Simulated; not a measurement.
## Cs2NaFeCl6: orbital moments and g values

Aim: the g tensor that the resonance of Cs2NaFeCl6 should show and the anisotropy of its spins, with the hyperfine coupling at the magnetic ion.

Main program and level: unnamed code; DFT, PBE+U, plane-wave PAW, PAW set soft_2, collinear spin, scalar-relativistic.

### 1. Starting point

The structure is cubic, space group Fm-3m (No. 225). Conventional cell: a = 10.340 Å, b = 10.340 Å, c = 10.340 Å, α = 90.00°, β = 90.00°, γ = 90.00°. Nearest to Cs lie 12 Cl at 3.66 Å. Nearest to Fe lie 6 Cl at 2.38 Å. Nearest to Cl lie 1 Fe at 2.38 Å and 1 Na at 2.79 Å and 4 Cs at 3.66 Å. Nearest to Na lie 6 Cl at 2.79 Å. Farther neighbours and most contacts between anions are not listed.

The structure is an entry of the Crystallography Open Database.

The primitive cell that is run holds one Fe ion, whose images are parallel to it.

### 2. The main run

One collinear run gives the spin density, also at the nuclei; a second pass then couples the two spin channels by spin-orbit coupling for several directions of the moment, which gives orbital moments and direction energies. U = 4 eV on Fe is meant to offset the tendency of semilocal functionals to spread the spin.

Contents of input.yaml:

```yaml
crystal:
  lattice:
    - [0.0, 5.17015, 5.17015]
    - [5.17015, 0.0, 5.17015]
    - [5.17015, 5.17015, 0.0]
  atoms:
    - { symbol: Cs, position: [0.25, 0.25, 0.25] }
    - { symbol: Cs, position: [0.75, 0.75, 0.75] }
    - { symbol: Fe, position: [0.0, 0.0, 0.0], spin: 5.0 }
    - { symbol: Cl, position: [0.2304, 0.7696, 0.2304] }
    - { symbol: Cl, position: [0.7696, 0.2304, 0.7696] }
    - { symbol: Cl, position: [0.7696, 0.2304, 0.2304] }
    - { symbol: Cl, position: [0.2304, 0.7696, 0.7696] }
    - { symbol: Cl, position: [0.2304, 0.2304, 0.7696] }
    - { symbol: Cl, position: [0.7696, 0.7696, 0.2304] }
    - { symbol: Na, position: [0.5, 0.5, 0.5] }
magnetization:
  spin_polarized: true
kpoints:
  mp_grid: { grid: [3, 3, 3] }
scf:
  lower_state_search: "off"
  occupations: { method: fermi_dirac, width: 0.01 }
hamiltonian:
  xc: pbe
  hubbard: [{ species: Fe, l: d, u_eff: 4 }]
output:
  efg:
    contact_densities: true
    quadrupole_moments_barn: { Cs: -0.00343, Cl: -0.08112, Na: 0.104 }
  forces: true
  eigenstates:
    nscf_kmesh: { grid: [3, 3, 3] }
    top_band: c124
    magnetocrystalline_anisotropy:
      directions:
# [... lines on directions and stored grids left out ...]
```

Started as:

```console
> dft run input.yaml --threads 2 --pin off --max-ram 5120MiB --backend cpu --events-out ev --progress --plain --runs-dir out
```

Numbers of over 12 decimals in the logs are rounded to 6 here.

What it wrote:

```text
[...]
Cs: output.efg is read without spin–orbit coupling, which moves field gradients at and beside such atoms by some per cent and up to a factor of two; PAW files take it under magnetization.noncollinear and magnetization.spin_orbit
Engine: dft, aarch64-unknown-linux-gnu
Pseudopotentials: kind: paw
Pseudopotential: Cs, paw, valence charge 9, recommended cutoff 420 eV (normal), Cs.paw
Pseudopotential: Fe, paw, valence charge 16, recommended cutoff 420 eV (normal), Fe.paw
Pseudopotential: Cl, paw, valence charge 7, recommended cutoff 420 eV (normal), Cl.paw
Pseudopotential: Na, paw, valence charge 9, recommended cutoff 420 eV (normal), Na.paw
Functional definition: PBE
  parameter kappa = 0.804
  parameter beta = 0.066725
  exchange = pbe_x(kappa = kappa, mu = beta*pi^2/3)
  correlation = pbe_c(beta = beta)
Crystal: 10 atoms, lattice volume = 276.401 Å³
Basis set: ecut = 420 eV, 5329 PW (Γ), exchange–correlation on 100×100×100 points (8 copies of the dense FFT grid, shifted against one another)
Bands: 55, of which v1, the nominal top of the filled ones, is band 43 counted from 1 (42 counted from 0)
Symmetry: 48 space group operations
Space group: Fm-3m (ITA 225), of the structure as read, at distance tolerance 6.5e-5 Å
Magnetic group: BNS 225.116 (UNI 1618), of the structure as read, at distance tolerance 6.5e-5 Å
k-points: 4 of 27
Non-local potential: Cs, projectors of the file, l = 0: 3, l = 1: 2, l = 2: 2, l = 3: 2
Non-local potential: Fe, projectors of the file, l = 0: 3, l = 1: 2, l = 2: 3, l = 3: 1
Non-local potential: Cl, projectors of the file, l = 0: 2, l = 1: 2, l = 2: 2
Non-local potential: Na, projectors of the file, l = 0: 3, l = 1: 2, l = 2: 1
PAW form: soft (Blöchl's): semilocal exchange-correlation on the pseudo side does not see the compensation charge
PAW one-centre angular grid: Cs, 194 points (default); XC on 64 Gauss nodes
PAW one-centre angular grid: Fe, 590 points (default); XC on 64 Gauss nodes
PAW one-centre angular grid: Cl, 110 points (default); XC on 64 Gauss nodes
PAW one-centre angular grid: Na, 110 points (default); XC on 64 Gauss nodes
Initial density: superposition of atomic densities (chi_scale 0.1, normalization cell, long waves kept (reshape's long-wave potential 0.00 eV rms))
Starting moments: Σ|m| = 5 μB on 1 of 10 sites
Initial wavefunctions: pseudopotential atomic-orbital guess
Functional: x = pbe(κ = 0.804, μ = 0.219515), c = pbe(β = 0.066725)
SCF iter   1: F=—  HF=-23801.310656 eV  |F-HF|=—  |Δ(HF+E_count)|=         —  Δρ=3.06e-2 (↑1.82e-2 ↓3.06e-2)  dr2=7.41e0  dr2_m=3.63e-1  M=5.000 μB ∫|m|=5.000 μB  β_m=0.30  ethr=3.10e-3  ⟨swp⟩=8.2  Hψ=1984  notcnv=0  defer=1
preconditioner: auto → Resta (q_TF=auto, 2.241 Å⁻¹)  ε∞=3.8  [insulator: Δε(μ)=0.787 eV  Ē_g=10.678 eV  σ=0.010 eV  W_gap=1.00  n_scr=58 (ndim 8)  ℏωp=18.0 eV  f_vac=0.000  D(μ)=0.00/eV (n_scr^D=0)  ε∞_Penn≈3.8]
spin=Collinear: Resta preconditioning applied to the charge; magnetization (m = ρ↑ − ρ↓) channel mixes plain (no charge-response kernel on spin).
SCF iter   2: F=—  HF=-23799.927735 eV  |F-HF|=—  |Δ(HF+E_count)|=    1.38e0  Δρ=1.35e-2 (↑1.23e-2 ↓1.35e-2)  dr2=3.36e0  dr2_m=6.47e-2  M=5.000 μB ∫|m|=5.001 μB  β_m=0.30  ethr=3.10e-3  ⟨swp⟩=3.0  Hψ=902  notcnv=0  defer=51
SCF iter   3: F=—  HF=-23799.046082 eV  |F-HF|=—  |Δ(HF+E_count)|=   8.82e-1  Δρ=9.77e-3 (↑5.92e-3 ↓9.77e-3)  dr2=8.00e-1  dr2_m=7.86e-2  M=5.000 μB ∫|m|=5.002 μB  β_m=0.30  ethr=3.10e-3  ⟨swp⟩=2.5  Hψ=811  notcnv=0  defer=52
SCF iter   4: F=—  HF=-23798.827674 eV  |F-HF|=—  |Δ(HF+E_count)|=   2.18e-1  Δρ=5.44e-3 (↑5.44e-3 ↓5.17e-3)  dr2=1.57e-1  dr2_m=4.26e-2  M=5.000 μB ∫|m|=5.005 μB  β_m=0.30  ethr=9.41e-4  ⟨swp⟩=2.8  Hψ=886  notcnv=0  defer=54
SCF iter   5: F=—  HF=-23798.823740 eV  |F-HF|=—  |Δ(HF+E_count)|=   3.93e-3  Δρ=3.74e-3 (↑3.74e-3 ↓3.69e-3)  dr2=1.25e-2  dr2_m=3.18e-2  M=5.000 μB ∫|m|=5.008 μB  β_m=0.30  ethr=1.85e-4  ⟨swp⟩=2.6  Hψ=888  notcnv=0  defer=54
SCF iter   6: F=—  HF=-23798.851078 eV  |F-HF|=—  |Δ(HF+E_count)|=   2.73e-2  Δρ=3.36e-3 (↑2.69e-3 ↓3.36e-3)  dr2=8.94e-3  dr2_m=2.16e-2  M=5.000 μB ∫|m|=5.011 μB  β_m=0.30  ethr=1.48e-5  ⟨swp⟩=3.0  Hψ=738  notcnv=0  defer=54
SCF iter   7: F=—  HF=-23798.867035 eV  |F-HF|=—  |Δ(HF+E_count)|=   1.60e-2  Δρ=2.31e-3 (↑2.31e-3 ↓1.65e-3)  dr2=1.87e-3  dr2_m=9.74e-3  M=5.000 μB ∫|m|=5.014 μB  β_m=1.00  ethr=1.05e-5  ⟨swp⟩=3.4  Hψ=804  notcnv=0  defer=54
SCF iter   8: F=—  HF=-23798.881154 eV  |F-HF|=—  |Δ(HF+E_count)|=   1.41e-2  Δρ=1.12e-3 (↑2.41e-4 ↓1.12e-3)  dr2=3.07e-3  dr2_m=1.05e-3  M=5.000 μB ∫|m|=5.021 μB  β_m=0.30  ethr=2.21e-6  ⟨swp⟩=3.0  Hψ=923  notcnv=0  defer=54
SCF iter   9: F=—  HF=-23798.883667 eV  |F-HF|=—  |Δ(HF+E_count)|=   2.51e-3  Δρ=8.48e-4 (↑2.52e-4 ↓8.48e-4)  dr2=1.38e-3  dr2_m=7.24e-4  M=5.000 μB ∫|m|=5.022 μB  β_m=0.30  ethr=2.21e-6  ⟨swp⟩=2.0  Hψ=547  notcnv=0  defer=54
Mixer restart at iter 9: flushing history
spin-set hold released at iteration 9 (site moments contracting): the magnetisation degrees of freedom join the quasi-Newton model from the next iteration; the mixer history was flushed
SCF iter  10: F=—  HF=-23798.885155 eV  |F-HF|=—  |Δ(HF+E_count)|=   1.49e-3  Δρ=5.72e-4 (↑3.28e-4 ↓5.72e-4)  dr2=3.22e-4  dr2_m=4.76e-4  M=5.000 μB ∫|m|=5.022 μB  β_m=0.65  ethr=1.62e-6  ⟨swp⟩=2.1  Hψ=586  notcnv=0  defer=54
SCF iter  11: F=—  HF=-23798.888355 eV  |F-HF|=—  |Δ(HF+E_count)|=   3.20e-3  Δρ=1.01e-3 (↑1.53e-4 ↓1.01e-3)  dr2=3.98e-3  dr2_m=5.02e-4  M=5.000 μB ∫|m|=5.022 μB  β_m=0.53  ethr=3.79e-7  ⟨swp⟩=2.0  Hψ=747  notcnv=0  defer=54
SCF iter  12: F=—  HF=-23798.888006 eV  |F-HF|=—  |Δ(HF+E_count)|=   3.49e-4  Δρ=1.57e-4 (↑1.13e-4 ↓1.57e-4)  dr2=2.45e-5  dr2_m=3.43e-5  M=5.000 μB ∫|m|=5.022 μB  β_m=0.76  ethr=3.79e-7  ⟨swp⟩=3.0  Hψ=918  notcnv=0  defer=54
SCF iter  13: F=—  HF=-23798.887877 eV  |F-HF|=—  |Δ(HF+E_count)|=   1.28e-4  Δρ=3.00e-5 (↑1.72e-5 ↓3.00e-5)  dr2=4.50e-6  dr2_m=3.73e-7  M=5.000 μB ∫|m|=5.022 μB  β_m=0.88  ethr=2.89e-8  ⟨swp⟩=2.0  Hψ=740  notcnv=0  defer=54
SCF iter  14: F=—  HF=-23798.887878 eV  |F-HF|=—  |Δ(HF+E_count)|=   1.19e-6  Δρ=8.36e-6 (↑5.09e-6 ↓8.36e-6)  dr2=5.28e-7  dr2_m=2.24e-8  M=5.000 μB ∫|m|=5.022 μB  β_m=0.92  ethr=5.29e-9  ⟨swp⟩=2.5  Hψ=574  notcnv=0  defer=54
SCF iter  15: F=-23798.887878 eV  HF=-23798.887878 eV  |F-HF|=3.30e-8  |Δ(HF+E_count)|=   2.57e-8  Δρ=2.40e-6 (↑1.68e-6 ↓2.40e-6)  dr2=4.47e-8  dr2_m=2.15e-9  M=5.000 μB ∫|m|=5.022 μB  ethr=1.18e-10  ⟨swp⟩=16.9  Hψ=3709  notcnv=0
SCF 1 converged in 15 iterations: F = -23798.887878 eV  dr2 = 4.47e-8
  greatest PAW one-centre occupation: 1.002 electrons in one spin orbital (limit 2), on the Fe atom at site 2 (counted from 0), in its partial waves of l = 1
NSCF: frozen V_eff on 4 k-points
Magnetocrystalline anisotropy: 0 of 4 k-points coupled
Magnetocrystalline anisotropy: 4 of 4 k-points coupled
WARN: output.eigenstates.magnetocrystalline_anisotropy: its error can be most of it. The directions' energies differ by 3.01e-7 eV, and taking the induced magnetisation to first order in the spin–orbit coupling leaves an estimated error of 7.15e-7 eV. Compare self-consistent runs with magnetization.spin_orbit
SCF converged after 15 iterations
Magnetization: 5.0000 μB (45.0000 up, 40.0000 down)
Absolute magnetization: 5.0219 μB (∫|ρ↑−ρ↓|, with the PAW one-centre terms)
Spin contamination: 0.0057 ħ² per cell (⟨S²⟩ above its minimum at these occupations)
Per-site moments (μB) at R_I (Å): [(0.00219611, 1.510353), (0.00219611, 1.510353), (3.988038, 0.982742), (0.101523, 0.982742), (0.101523, 0.982742), (0.101523, 0.982742), (0.101523, 0.982742), (0.101523, 0.982742), (0.101523, 0.982742), (0.015656, 1.149945)]
Free energy (F): -23798.887878 eV
Harris-Foulkes:  -23798.887878 eV  (|F-HF|=3.30e-8)
Internal energy: -23798.887878 eV  (E = F + TS)
E sigma→0 (E₀):  -23798.887878 eV
Fermi energy:    3.813456 eV
[...]
--- Forces (eV/Å), atoms counted from 1 ---
  atom   1  Cs     0.00000000    -0.00000000     0.00000000
  atom   2  Cs     0.00000000    -0.00000000     0.00000000
  atom   3  Fe    -0.00000000     0.00000000     0.00000000
  atom   4  Cl     0.00000000     0.32212197    -0.00000000
  atom   5  Cl    -0.00000000    -0.32212197    -0.00000000
  atom   6  Cl     0.32212197    -0.00000000    -0.00000000
  atom   7  Cl    -0.32212197     0.00000000    -0.00000000
  atom   8  Cl     0.00000000    -0.00000000     0.32212197
  atom   9  Cl     0.00000000     0.00000000    -0.32212197
  atom  10  Na     0.00000000    -0.00000000     0.00000000
  max |Σ_I F_I| component: 5.55e-17 eV/Å
--- PAW observables at the nuclei: V_zz in 10²¹ V/m², potentials from the cell's mean, atoms counted from 1 ---
[...]
atom   3  Fe V_zz =    -0.000000   η = 0.0000   by run symmetry: forbidden
            electrostatic potential = -3196.537049 V   contact ρ = 100569.471407 e/Å³   contact ρ_s (e/Å³): all electrons -3.588682, valence +6.264493
[...]
atom   5  Cl V_zz =   +11.858525   η = 0.0000   by run symmetry: allowed   C_q = -23.2602 MHz
            electrostatic potential = -1774.760621 V   contact ρ = 24094.502878 e/Å³   contact ρ_s (e/Å³): all electrons +0.568882, valence +0.598103
  atom   6  Cl V_zz =   +11.858525   η = 0.0000   by run symmetry: allowed   C_q = -23.2602 MHz
            electrostatic potential = -1774.760621 V   contact ρ = 24094.502878 e/Å³   contact ρ_s (e/Å³): all electrons +0.568882, valence +0.598103
  atom   7  Cl V_zz =   +11.858525   η = 0.0000   by run symmetry: allowed   C_q = -23.2602 MHz
            electrostatic potential = -1774.760621 V   contact ρ = 24094.502878 e/Å³   contact ρ_s (e/Å³): all electrons +0.568882, valence +0.598103
  atom   8  Cl V_zz =   +11.858525   η = 0.0000   by run symmetry: allowed   C_q = -23.2602 MHz
            electrostatic potential = -1774.760621 V   contact ρ = 24094.502878 e/Å³   contact ρ_s (e/Å³): all electrons +0.568882, valence +0.598103
  atom   9  Cl V_zz =   +11.858525   η = 0.0000   by run symmetry: allowed   C_q = -23.2602 MHz
            electrostatic potential = -1774.760621 V   contact ρ = 24094.502878 e/Å³   contact ρ_s (e/Å³): all electrons +0.568882, valence +0.598103
[...]
--- Band table (eV; the first three rows and the last of 8) ---
[...]
Occupation matrices written to <dir>
```

Elapsed: 1.8 min, on 2 threads of Arm Neoverse V2, shared host; peak memory 0.88 GiB.

The cell carries 5.00 μB, S = 5/2 on each ion. Fe (atom 3) has 6 Cl at 2.38 Å round it and 3.99 μB in its sphere.

From the anisotropy table, summed over the spheres:

```
direction  energy (meV)  orbital moment (μB)  on atom 3 (μB)
  [1 0 0]        0.0000               0.0502          0.0361
  [0 1 0]        0.0000               0.0502          0.0361
  [0 0 1]        0.0000               0.0502          0.0361
  [1 1 0]       -0.0002               0.0501          0.0361
  [1 0 1]       -0.0002               0.0501          0.0361
  [0 1 1]       -0.0002               0.0501          0.0361
  [1 1 1]       -0.0003               0.0501          0.0361
```

With g(n) = 2.0023 + L(n)/S, L and S summed over the cell's ions (S = 5/2), fitted to a symmetric tensor and averaged over the point group, the principal values are:

g = 2.0224, isotropic.

The direction energies per ion, fitted to a tensor and divided by S(S − 1/2), give D = 0.

Contact couplings, A_iso = (4μ₀/3h) μB g_N μN ρ_s(0)/2S, with the ion's S:

```
atom  nucleus  atoms with this value  A_iso (MHz)
   3     ⁵⁷Fe                      1        -15.4
  10     ²³Na                      1          7.5
   4     ³⁵Cl                      6          7.4
   1    ¹³³Cs                      2          1.9
```

The ion's own value rests on core polarisation and comes out too small in this program at this level.

### 3. Levels and settings side by side

No level is known beforehand to be right for these quantities, so the functional, U and numerical settings are varied. All functionals run on PAW datasets made for PBE.

Times are on 2 threads of Arm Neoverse V2, shared host.

```
                            run   mesh     time  moment (μB)      g₁      g₂      g₃  D (MHz)  A_iso ⁵⁷Fe (MHz)  A_iso ²³Na (MHz)
                  PBE+U Fe 4 eV  3×3×3  1.8 min         5.00  2.0224  2.0224  2.0224        0             -15.4               7.5
                            PBE  3×3×3  1.8 min         5.00  2.0209  2.0209  2.0209        0             -15.6               8.2
                  PBE+U Fe 2 eV  3×3×3  1.7 min         5.00  2.0218  2.0218  2.0218        0             -15.5               7.8
PBE+U Fe 4 eV, smearing 0.05 eV  3×3×3  1.7 min         5.00  2.0224  2.0224  2.0224        0             -15.4               7.5
               PBEsol+U Fe 4 eV  3×3×3  1.7 min         5.00  2.0226  2.0226  2.0226        0             -16.2               7.5
```

### 4. Summary of results

| Property | Result |
| --- | --- |
| spin | S = 5/2 on Fe (as for Fe³⁺ high-spin d⁵), 6 Cl at 2.38 Å |
| g | 2.0224 (isotropic) |
| D | 0 |
| A_iso on Fe, atom 3 | -15.4 MHz (⁵⁷Fe) |
| A_iso on Na, atom 10 | 7.5 MHz (²³Na) |
| A_iso on Cl, atom 4 | 7.4 MHz (³⁵Cl) |
| A_iso on Cs, atom 1 | 1.9 MHz (¹³³Cs), unsettled: 1.9 to 3.2 over the runs |

In words: As a paramagnet of local spins, Cs2NaFeCl6 has S = 5/2 on each ion and g = 2.0224 (isotropic), with D = 0 by symmetry (PBE+U Fe 4 eV); the run puts the contact coupling on Fe at -15 MHz. The shift from the free-electron value is small, as for a half-filled shell without orbital momentum. The mean g shift is +0.019 at U = 0 eV, +0.019 at U = 2 eV and +0.020 at U = 4 eV. The run with smearing 0.05 eV moves g by less than 0.0001. Over the levels the principal g values move by up to 0.0017. Orbital moments are counted in the atomic spheres alone. The contact coupling of a d ion comes from core polarisation, which the runs underestimate, at times by more than half, by the functional and perhaps by the program's treatment of the core; the orbital part of the hyperfine coupling isn't included. Contact couplings are scalar-relativistic, without spin-orbit terms, which matters on the heavy nuclei. The parallel pattern is a device, not a claim about the crystal's order. In it the couplings also hold the fields sent by neighbouring ions, which cancel in part in other patterns, so they aren't those of a dilute ion.

[Logs are printed without paths, hosts, clocks, repeated set-up lines and the standing remarks that a program may print on its own settings, such as how far it seeks lower states.]

[Hosts, paths, dates, database ids (printed as entryN), source tags and the programs' standing remarks are cut or masked in the printed files.]

[A later check with an all-electron program, on Mn²⁺ in one crystal, gave about the same coupling, so for Mn the shortfall against experiment is probably not the program's treatment of the core; other ions were not checked so.]
